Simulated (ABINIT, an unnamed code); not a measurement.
## Al2O3 (R-3): one start, several treatments of the self-energy

Aim: compare treatments of exchange, screening and correlation for the gap of Al2O3 (R-3).

Main program and level: ABINIT 10.8.3; LDA and many-body steps on it, plane waves.

## (1) Set-up

It takes space group R-3 (No. 148, trigonal). The conventional cell has a = 4.798 Å, b = 4.798 Å, c = 13.388 Å, α = 90.00°, β = 90.00°, γ = 120.00°. Al has 6 O at 1.91 Å nearest. Al has 6 O at 1.92 Å nearest. Al has 6 O at 1.83 to 2.00 Å nearest. O has 4 Al at 1.83 to 2.00 Å nearest. Farther neighbours and most contacts between anions are not listed.

The cell and positions are those that the Materials Project relaxed with its own functionals (PBE, PBE+U or r2SCAN), kept fixed. This is not the form that Al2O3 usually takes at ambient conditions.

## (2) Empty states on the mesh, 2×2×2 mesh, 184 bands

This step: ABINIT 10.8.3; DFT, LDA, plane waves, norm-conserving pseudopotentials.

The sums over transitions need many empty states on a uniform mesh; this step solves for them.

Contents of run.abi:

```
acell 3*1.0 Angstrom
rprim 
  2.398800013908 1.384947833785 4.462708699993
  -2.398800013908 1.384947833785 4.462708699993
  0.000000000000 -2.769895667501 4.462708700014
ntypat 2
znucl 13 8
natom 10
typat 1 1 1 1 2 2 2 2 2 2
xred 
  0.000000000000 0.000000000000 0.000000000000
  0.500000000000 0.500000000000 0.500000000000
  0.693198150000 0.693198150000 0.693198150000
  0.306801850000 0.306801850000 0.306801850000
  0.396037710000 0.107972520000 0.720361470000
  0.892027480000 0.279638530000 0.603962290000
  0.279638530000 0.603962290000 0.892027480000
  0.720361470000 0.396037710000 0.107972520000
  0.107972520000 0.720361470000 0.396037710000
  0.603962290000 0.892027480000 0.279638530000
pp_dirpath "pseudos"
pseudos "Al.upf, O.upf"
ecut 36
ngkpt 2 2 2
nshiftk 1
shiftk 0 0 0
kptopt 1
chksymbreak 0
iscf -2
irdden 1
istwfk *1
nband 184
nbdbuf 16
tolwfr 1e-09
nstep 60
prtvol 0
indata_prefix "in"
outdata_prefix "out"
tmpdata_prefix "tmp"
```

Launch:

```console
OMP_NUM_THREADS=1 mpirun -n 4 abinit run.abi > log
```

Numbers of over 12 decimals in the logs are rounded to 6 here.

Output:

```text
.Version 10.8.3 of ABINIT. v10.8.2 released Aug 2026.

 Symmetries : space group R-3 (#148); Bravais hR (rhombohedral)
[... echo of the input left out ...]
== DATASET  1 ==================================================================
-   mpi_nproc: 4, omp_nthreads: 1 (-1 if OMP is not activated)

--- !DatasetInfo
iteration_state: {dtset: 1, }
dimensions: {natom: 10, nkpt: 4, mband: 184, nsppol: 1, nspinor: 1, nspden: 1, mpw: 6226, }
cutoff_energies: {ecut:  36.0, pawecutdg:  -1.0, }
[...]
2.82871    2.84113    2.87649    2.88086    2.88086    2.91569    2.91569    2.93140
   2.94415    2.94416    2.94694    2.94794    2.94795    2.96529    2.97415    3.01695
 prteigrs : prtvol=0 or 1, do not print more k-points.

== END DATASET(S) ==============================================================
================================================================================

 -outvars: echo values of variables after computation  --------
            nband         184
             nkpt           4
          spgroup         148
 [... the other variables as echoed above ...]

 Calculation completed.
```

Run time: 53 s. Hardware: 4 MPI ranks of Arm Neoverse V1, shared host; peak memory 0.46 GiB; 3.6 min of CPU time.

This step gave:

- gap: 6.045 eV
- k of the valence top: 0, 0, 0
- k of the conduction bottom: 0, 0, 0
- least direct gap: 6.045 eV
- k points computed: 4
- lowest point of the top converged band, above the valence top: 70.5782 eV

On this mesh the gap is 6.045 eV.

The density comes from a self-consistent run that is not shown.

## (3) Screening, 2×2×2 mesh, 82 bands, screening to 114.3 eV

The RPA dielectric matrix is built and inverted for each q.

This step: RPA screening on LDA, plane waves, norm-conserving pseudopotentials.

run.abi: that of step 2 with these lines changed.

```diff
@@ -28,10 +28,11 @@
 chksymbreak 0
-iscf -2
-irdden 1
 istwfk *1
-nband 184
-nbdbuf 16
-tolwfr 1e-09
-nstep 60
-prtvol 0
+occopt 1
+irdwfk 1
+optdriver 3
+nband 82
+ecuteps 4.2
+inclvkb 2
+awtr 1
+symchi 1
 indata_prefix "in"
```

Output:

```text
.Version 10.8.3 of ABINIT. v10.8.2 released Aug 2026.

 Symmetries : space group R-3 (#148); Bravais hR (rhombohedral)
[... echo of the input left out ...]
== DATASET  1 ==================================================================
-   mpi_nproc: 4, omp_nthreads: 1 (-1 if OMP is not activated)

--- !DatasetInfo
iteration_state: {dtset: 1, }
dimensions: {natom: 10, nkpt: 4, mband: 82, nsppol: 1, nspinor: 1, nspden: 1, mpw: 6226, }
cutoff_energies: {ecut:  36.0, pawecutdg:  -1.0, }
electrons: {nelect:   4.80000000E+01, charge:   0.00000000E+00, occopt:   1.00000000E+00, tsmear:   1.00000000E-02, }

 SCREENING: Calculation of the susceptibility and dielectric matrices

 Based on a program developped by R.W. Godby, V. Olevano, G. Onida, and L. Reining.
 Incorporated in ABINIT by V. Olevano, G.-M. Rignanese, and M. Torrent.
.Using double precision arithmetic ; gwpc =  8

[... cell and pseudopotentials left out ...]
--------------------------------------------------------------------------------

 ==== K-mesh for the wavefunctions ====
 Number of points in the irreducible wedge :     4
[... list of points left out ...]
 Together with  6 symmetry operations and time-reversal symmetry
 yields     8 points in the full Brillouin Zone.

 ==== Q-mesh for the screening function ====
 Number of points in the irreducible wedge :     4
[... list of points left out ...]
 Together with  6 symmetry operations and time-reversal symmetry
 yields     8 points in the full Brillouin Zone.

 setmesh: FFT mesh size selected  =    36x   36x   36
          total number of points  =        46656

 vcoul_init : cutoff-mode = AUXILIARY_FUNCTION
 q-points for optical limit:   1
     1)      0.000010    0.000020    0.000030

- screening: taking advantage of time-reversal symmetry
- Maximum band index for partially occupied states nbvw = 24
- Remaining bands to be divided among processors   nbcw = 58
- Number of bands treated by each node ~14

 Number of electrons calculated from density =   48.0000; Expected =   48.0000
 average of density, n =  0.079959
 r_s =    1.4400
 omega_plasma =   27.2765 [eV]

 calculating chi0 at frequencies [eV] :
  1    0.000000E+00    0.000000E+00
  2    0.000000E+00    2.727654E+01

--------------------------------------------------------------------------------
  q-point number  1        q = ( 0.000000, 0.000000, 0.000000) [r.l.u.]
--------------------------------------------------------------------------------
[... chi0 elements left out ...]
 For q-point:  0.000010 0.000020 0.000030
  dielectric constant =   3.0258
  dielectric constant without local fields =   3.2520

  Average fulfillment of the sum rule on Im[epsilon] for q-point    1 :     39.13  [%]
[... wings left out ...]
  q-point number  2        q = ( 0.500000, 0.000000, 0.000000) [r.l.u.]
--------------------------------------------------------------------------------
[... chi0 elements left out ...]
  Average fulfillment of the sum rule on Im[epsilon] for q-point    2 :     47.37  [%]

 [... 2 further q-points ...]
```

Wall time 19 s (4 MPI ranks); peak memory 1.1 GiB; 75 s of CPU time.

This step gave:

```
ε∞ with local fields, on this mesh, along the program's q direction : 3.026
the same without local fields                                       : 3.252
plasma frequency                                                    : 27.28 eV
plane waves in the screening matrix                                 : 253
```

Local fields lower ε∞ by 7 %. On a Γ-centred mesh this coarse the value itself is usually too large, while a short band sum pulls it down.

## (4) G0W0, Godby-Needs plasmon pole

The self-energy is evaluated for the states that the input lists, and the levels follow from it, in one-shot runs by the linearised quasiparticle equation.

This step: G0W0 on LDA, plane waves, norm-conserving pseudopotentials.

run.abi: that of step 3 with these lines changed.

```diff
@@ -31,8 +31,15 @@
 irdwfk 1
-optdriver 3
+optdriver 4
 nband 82
+gwcalctyp 0
+ecutsigx 36
+symsigma 1
+nkptgw 1
+kptgw 
+  0.0000000000 0.0000000000 0.0000000000
+bdgw 
+  23 26
 ecuteps 4.2
-inclvkb 2
-awtr 1
-symchi 1
+irdscr 1
+ppmodel 1
 indata_prefix "in"
```

Output:

```text
.Version 10.8.3 of ABINIT. v10.8.2 released Aug 2026.

 Symmetries : space group R-3 (#148); Bravais hR (rhombohedral)
[... echo of the input left out ...]
== DATASET  1 ==================================================================
-   mpi_nproc: 4, omp_nthreads: 1 (-1 if OMP is not activated)

--- !DatasetInfo
iteration_state: {dtset: 1, }
dimensions: {natom: 10, nkpt: 4, mband: 82, nsppol: 1, nspinor: 1, nspden: 1, mpw: 6226, }
cutoff_energies: {ecut:  36.0, pawecutdg:  -1.0, }
electrons: {nelect:   4.80000000E+01, charge:   0.00000000E+00, occopt:   1.00000000E+00, tsmear:   1.00000000E-02, }

 SIGMA: Calculation of the GW corrections

 Based on a program developped by R.W. Godby, V. Olevano, G. Onida, and L. Reining.
 Incorporated in ABINIT by V. Olevano, G.-M. Rignanese, and M. Torrent.
.Using double precision arithmetic ; gwpc =  8

[... cell and pseudopotentials left out ...]
--------------------------------------------------------------------------------

 ==== K-mesh for the wavefunctions ====
 Number of points in the irreducible wedge :     4
[... list of points left out ...]
 Together with  6 symmetry operations and time-reversal symmetry
 yields     8 points in the full Brillouin Zone.

 ==== Q-mesh for screening function ====
 Number of points in the irreducible wedge :     4
[... list of points left out ...]
 Together with  6 symmetry operations and time-reversal symmetry
 yields     8 points in the full Brillouin Zone.

 vcoul_init : cutoff-mode = AUXILIARY_FUNCTION
 q-points for optical limit:   1
     1)      0.000010    0.000020    0.000030
 setmesh: FFT mesh size selected  =    54x   54x   54
          total number of points  =       157464

 Number of electrons calculated from density =   48.0000; Expected =   48.0000
 average of density, n =  0.079959
 r_s =    1.4400
 omega_plasma =   27.2765 [eV]

 === KS Band Gaps ===
  >>>> For spin  1
   Minimum direct gap =   6.0449 [eV], located at k-point      :   0.0000  0.0000  0.0000
   Fundamental gap    =   6.0449 [eV], Top of valence bands at :   0.0000  0.0000  0.0000
                                       Bottom of conduction at :   0.0000  0.0000  0.0000
 SIGMA fundamental parameters:
 PLASMON POLE MODEL  1
 number of plane-waves for SigmaX                 6209
 number of plane-waves for SigmaC and W            253
 number of plane-waves for wavefunctions          6209
 number of bands                                    82
 number of independent spin polarizations            1
 number of spinorial components                      1
 number of k-points in IBZ                           4
 number of q-points in IBZ                           4
 number of symmetry operations                       6
 number of k-points in BZ                            8
 number of q-points in BZ                            8
 number of frequencies for dSigma/dE                 9
 frequency step for dSigma/dE [eV]                0.25
 number of omega for Sigma on real axis              0
 max omega for Sigma on real axis  [eV]           0.00
 zcut for avoiding poles [eV]                     0.10

 EPSILON^-1 parameters (SCR file):
 dimension of the eps^-1 matrix on file            253
 dimension of the eps^-1 matrix used               253
 number of plane-waves for wavefunctions          6209
 number of bands                                    82
 number of q-points in IBZ                           4
 number of frequencies                               2
 number of real frequencies                          1
 number of imag frequencies                          1

 matrix elements of self-energy operator (all in [eV])

 Perturbative Calculation

--- !SelfEnergy_ee
iteration_state: {dtset: 1, }
kpoint     : [   0.000,    0.000,    0.000, ]
spin       : 1
KS_gap     :    6.045
QP_gap     :    8.493
Delta_QP_KS:    2.448
data: !SigmaeeData |
     Band     E0 <VxcDFT>   SigX SigC(E0)      Z dSigC/dE  Sig(E)    E-E0       E
       23   4.754 -20.034 -25.114   4.451   0.821  -0.218 -20.550  -0.517   4.238
       24   4.754 -20.034 -25.114   4.451   0.821  -0.218 -20.550  -0.517   4.238
       25  10.799 -13.603  -8.392  -2.965   0.860  -0.163 -11.672   1.932  12.731
       26  13.646 -11.983  -6.257  -3.241   0.864  -0.157  -9.835   2.148  15.794

== END DATASET(S) ==============================================================
================================================================================

 -outvars: echo values of variables after computation  --------
           etotal      0.0000000000E+00
            nband          82
             nkpt           4
          spgroup         148
 [... the other variables as echoed above ...]

 Calculation completed.
```

It took 3.6 s on 4 MPI ranks; peak memory 0.66 GiB; 14 s of CPU time.

Numbers from this step:

* G0W0 gap on the points computed: 8.493 eV
* starting gap on the mesh: 6.045 eV
* k of the valence top: 0, 0, 0
* k of the conduction bottom: 0, 0, 0
* Z at the valence top: 0.821
* Z at the conduction bottom: 0.86
* least direct G0W0 gap on the computed points: 8.493 eV

The gap on the mesh goes from 6.04 eV to 8.49 eV, a correction of +2.45 eV.

## (5) G0W0, Hybertsen-Louie plasmon pole

run.abi: that of step 4 with these lines changed.

```diff
@@ -43,3 +43,3 @@
 irdscr 1
-ppmodel 1
+ppmodel 2
 indata_prefix "in"
```

Output:

```text
.Version 10.8.3 of ABINIT. v10.8.2 released Aug 2026.

 Symmetries : space group R-3 (#148); Bravais hR (rhombohedral)
[... echo of the input left out ...]
== DATASET  1 ==================================================================
-   mpi_nproc: 4, omp_nthreads: 1 (-1 if OMP is not activated)

--- !DatasetInfo
iteration_state: {dtset: 1, }
dimensions: {natom: 10, nkpt: 4, mband: 82, nsppol: 1, nspinor: 1, nspden: 1, mpw: 6226, }
cutoff_energies: {ecut:  36.0, pawecutdg:  -1.0, }
electrons: {nelect:   4.80000000E+01, charge:   0.00000000E+00, occopt:   1.00000000E+00, tsmear:   1.00000000E-02, }

 SIGMA: Calculation of the GW corrections

 Based on a program developped by R.W. Godby, V. Olevano, G. Onida, and L. Reining.
 Incorporated in ABINIT by V. Olevano, G.-M. Rignanese, and M. Torrent.
.Using double precision arithmetic ; gwpc =  8

[... cell and pseudopotentials left out ...]
--------------------------------------------------------------------------------

 ==== K-mesh for the wavefunctions ====
 Number of points in the irreducible wedge :     4
[... list of points left out ...]
 Together with  6 symmetry operations and time-reversal symmetry
 yields     8 points in the full Brillouin Zone.

 ==== Q-mesh for screening function ====
 Number of points in the irreducible wedge :     4
[... list of points left out ...]
 Together with  6 symmetry operations and time-reversal symmetry
 yields     8 points in the full Brillouin Zone.

 vcoul_init : cutoff-mode = AUXILIARY_FUNCTION
 q-points for optical limit:   1
     1)      0.000010    0.000020    0.000030
 setmesh: FFT mesh size selected  =    54x   54x   54
          total number of points  =       157464

 Number of electrons calculated from density =   48.0000; Expected =   48.0000
[...]
number of k-points in IBZ                           4
 number of q-points in IBZ                           4
 number of symmetry operations                       6
 number of k-points in BZ                            8
 number of q-points in BZ                            8
 number of frequencies for dSigma/dE                 9
 frequency step for dSigma/dE [eV]                0.25
 number of omega for Sigma on real axis              0
 max omega for Sigma on real axis  [eV]           0.00
 zcut for avoiding poles [eV]                     0.10

 EPSILON^-1 parameters (SCR file):
 dimension of the eps^-1 matrix on file            253
 dimension of the eps^-1 matrix used               253
 number of plane-waves for wavefunctions          6209
 number of bands                                    82
 number of q-points in IBZ                           4
 number of frequencies                               2
 number of real frequencies                          1
 number of imag frequencies                          1

 matrix elements of self-energy operator (all in [eV])

 Perturbative Calculation

--- !SelfEnergy_ee
iteration_state: {dtset: 1, }
kpoint     : [   0.000,    0.000,    0.000, ]
spin       : 1
KS_gap     :    6.045
QP_gap     :    8.645
Delta_QP_KS:    2.601
data: !SigmaeeData |
     Band     E0 <VxcDFT>   SigX SigC(E0)      Z dSigC/dE  Sig(E)    E-E0       E
       23   4.754 -20.034 -25.114   4.134   0.875  -0.143 -20.861  -0.827   3.927
       24   4.754 -20.034 -25.114   4.134   0.875  -0.143 -20.861  -0.827   3.927
       25  10.799 -13.603  -8.392  -3.228   0.894  -0.118 -11.830   1.773  12.573
       26  13.646 -11.983  -6.257  -3.361   0.897  -0.114  -9.860   2.123  15.769

== END DATASET(S) ==============================================================
================================================================================

 -outvars: echo values of variables after computation  --------
           etotal      0.0000000000E+00
            nband          82
             nkpt           4
          spgroup         148
 [... the other variables as echoed above ...]

 Calculation completed.
```

The job ended after 3.6 s (4 MPI ranks; peak memory 0.65 GiB; 14 s of CPU time).

This step gave:

```yaml
g0w0_gap_on_the_points_computed: 8.646 eV
starting_gap_on_the_mesh: 6.045 eV
k_of_the_valence_top: 0, 0, 0
k_of_the_conduction_bottom: 0, 0, 0
z_at_the_valence_top: 0.875
z_at_the_conduction_bottom: 0.894
least_direct_g0w0_gap_on_the_computed_points: 8.646 eV
```

Against G0W0 in ABINIT (2×2×2 mesh, 82 bands, screening to 114.3 eV, Godby-Needs plasmon pole), the gap moves by +0.153 eV.

## (6) G0W0, von der Linden-Horsch plasmon pole

run.abi: that of step 5 with these lines changed.

```diff
@@ -43,3 +43,3 @@
 irdscr 1
-ppmodel 2
+ppmodel 3
 indata_prefix "in"
```

Output:

```text
.Version 10.8.3 of ABINIT. v10.8.2 released Aug 2026.

 Symmetries : space group R-3 (#148); Bravais hR (rhombohedral)
[... echo of the input left out ...]
== DATASET  1 ==================================================================
-   mpi_nproc: 4, omp_nthreads: 1 (-1 if OMP is not activated)

--- !DatasetInfo
iteration_state: {dtset: 1, }
dimensions: {natom: 10, nkpt: 4, mband: 82, nsppol: 1, nspinor: 1, nspden: 1, mpw: 6226, }
cutoff_energies: {ecut:  36.0, pawecutdg:  -1.0, }
[...]
24   4.754 -20.034 -25.114   4.419   0.882  -0.134 -20.616  -0.582   4.172
       25  10.799 -13.603  -8.392  -3.081   0.907  -0.102 -11.671   1.932  12.732
       26  13.646 -11.983  -6.257  -3.350   0.913  -0.096  -9.813   2.169  15.815

== END DATASET(S) ==============================================================
================================================================================

 -outvars: echo values of variables after computation  --------
           etotal      0.0000000000E+00
            nband          82
             nkpt           4
          spgroup         148
 [... the other variables as echoed above ...]

 Calculation completed.
```

Elapsed: 3.2 s, on 4 MPI ranks; peak memory 0.64 GiB.

This step gave:

```yaml
g0w0_gap_on_the_points_computed: 8.560 eV
starting_gap_on_the_mesh: 6.045 eV
k_of_the_valence_top: 0, 0, 0
k_of_the_conduction_bottom: 0, 0, 0
least_direct_g0w0_gap_on_the_computed_points: 8.560 eV
```

Against G0W0 in ABINIT (2×2×2 mesh, 82 bands, screening to 114.3 eV, Godby-Needs plasmon pole), the gap moves by +0.067 eV.

## (7) One-shot Hartree-Fock

This step: one-shot Hartree-Fock on LDA, plane waves, norm-conserving pseudopotentials.

run.abi: that of step 6 with these lines changed.

```diff
@@ -32,4 +32,4 @@
 optdriver 4
-nband 82
-gwcalctyp 0
+nband 28
+gwcalctyp 5
 ecutsigx 36
@@ -41,5 +41,4 @@
   23 26
-ecuteps 4.2
-irdscr 1
-ppmodel 3
+ixc_sigma 40
+fftgw 31
 indata_prefix "in"
```

Output:

```text
.Version 10.8.3 of ABINIT. v10.8.2 released Aug 2026.

 Symmetries : space group R-3 (#148); Bravais hR (rhombohedral)
[... echo of the input left out ...]
== DATASET  1 ==================================================================
-   mpi_nproc: 4, omp_nthreads: 1 (-1 if OMP is not activated)

--- !DatasetInfo
iteration_state: {dtset: 1, }
dimensions: {natom: 10, nkpt: 4, mband: 28, nsppol: 1, nspinor: 1, nspden: 1, mpw: 6226, }
cutoff_energies: {ecut:  36.0, pawecutdg:  -1.0, }
[...]
24   4.754 -20.034 -25.114   0.000   1.000   0.000 -25.114  -5.080  -0.326
       25  10.799 -13.603  -8.392   0.000   1.000   0.000  -8.392   5.211  16.011
       26  13.646 -11.983  -6.257   0.000   1.000   0.000  -6.257   5.726  19.372

== END DATASET(S) ==============================================================
================================================================================

 -outvars: echo values of variables after computation  --------
           etotal      0.0000000000E+00
            nband          28
             nkpt           4
          spgroup         148
 [... the other variables as echoed above ...]

 Calculation completed.
```

It took 2.4 s on 4 MPI ranks; peak memory 0.16 GiB.

This step gave:

```yaml
quasiparticle_gap_on_the_points_computed: 16.34 eV
starting_gap_on_the_mesh: 6.045 eV
k_of_the_valence_top: 0, 0, 0
k_of_the_conduction_bottom: 0, 0, 0
least_direct_quasiparticle_gap_on_the_computed_points: 16.34 eV
```

Against G0W0 in ABINIT (2×2×2 mesh, 82 bands, screening to 114.3 eV, Godby-Needs plasmon pole), the gap moves by +7.844 eV.

[end of part 1 of 2]

[Paths, hosts, dates, memory and timing lines, banners, echoed tables and standing remarks are left out of the program output.]

[Logs are printed without paths, hosts, clocks, repeated set-up lines and the standing remarks that a program may print on its own settings, such as how far it seeks lower states.]

[Runs of the session that timed out or met a known fault of the program may be left out.]

[Hosts, paths, dates, database ids (printed as entryN), source tags and the programs' standing remarks are cut or masked in the printed files.]

[G0W0 gaps are taken among the corrected bands and points alone; a level outside them can change the order at an edge.]

[Where the unnamed code stands beside ABINIT at settings called matched, ABINIT's density can come from a denser mesh and the files from another edition; pairs whose starting gaps differed by over 0.03 eV were left out, so agreement reads better than it is.]
